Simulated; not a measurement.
Records of electronic-structure calculations.

### Lattice dynamics of SmFeO3 (Pnma)

Symmetry: Pnma, No. 62, orthorhombic system. Conventional cell: a = 5.632 Å, b = 7.730 Å, c = 5.417 Å, α = 90.00°, β = 90.00°, γ = 90.00°. Sm has 8 O at 2.29 to 2.72 Å nearest. Fe has 6 O at 2.02 to 2.05 Å nearest. O has 2 Fe at 2.02 Å and 2 Sm at 2.29 to 2.39 Å nearest. Nearest to O lie 2 Fe at 2.02 to 2.05 Å and 3 Sm at 2.32 to 2.72 Å. Farther neighbours and most contacts between anions are not listed.

| Property | Result |
| --- | --- |
| method | DFT PBEsol+U, scalar-relativistic, plane waves, PAW; PAW set soft_1 |
| program | unnamed code |
| settings of one run | cutoff 420 eV, 4×4×4 k-mesh, 2×2×2 q-mesh, Gaussian occupations, smearing width 0.02 eV, collinear spin, U eff Fe: 5.3, Sm: 6.0 eV, PAW set soft 1, Hubbard terms Fe d U_eff 5.3 eV; Sm f U_eff 6 eV, starting moments on Fe, O and Sm, summing to 41.24 μB |
| cost | 6 runs, 6.2 min in all on 1 × NVIDIA GB200 with 16 threads of Arm Neoverse V2, shared host (the runs of this entry) |
| notes | In doubt: a part-filled 4f shell, where there is one, can sit in one of many states (in some of the runs), so energies may not be the lowest and differences between runs may mislead; derivatives with an open 4f shell can jump between states (in some of the runs), which bears on forces and vibrations. The run is spin-polarised, with a total moment of 40.00 μB a cell (absolute 40.00). The program’s warnings: phonon interpolation lacks quadrupole term. The ferromagnetic order comes from parallel starting moments and need not be the ground state. The program warns that the interpolation holds no quadrupole term, so branches close to Γ can be off in this crystal. Spin-orbit coupling is left out, which can matter for the heavy elements here. The PAW files were made for PBE and serve the other functionals too. These are harmonic frequencies at zero temperature: anharmonic shifts, linewidths and thermal expansion are left out. |
| space group after relaxation (within 0.01 Å) | Pnma |
| volume per atom | 11.8 Å³ |
| gap on the k-mesh | 1.13 eV |
| top of the zone-centre spectrum with the field | 648 cm⁻¹ |
| mean static dielectric constant | 28.9 |
| largest Born charge (third of the trace) | 4.04 e |
| zero-point energy per atom | 57.4 meV |
| heat capacity at 300 K | 20.3 J/(mol atoms K) |
| vibrational entropy at 300 K | 21.7 J/(mol atoms K) |
| Debye temperature (second moment) | 642 K |
| imaginary modes on the 2×2×2 q mesh | none |
| net magnetic moment of the cell as run | 40 μB |

The structure is a minimum as far as tested: no mode is imaginary at the 8 irreducible wavevectors of the 2×2×2 mesh, and the softest away from the acoustic zeros lies at 67 cm⁻¹. Without the field, the optical modes at Γ span 80 to 648 cm⁻¹.

[Hosts, paths, dates, database ids (printed as entryN), source tags and the programs' standing remarks are cut or masked in the printed files.]
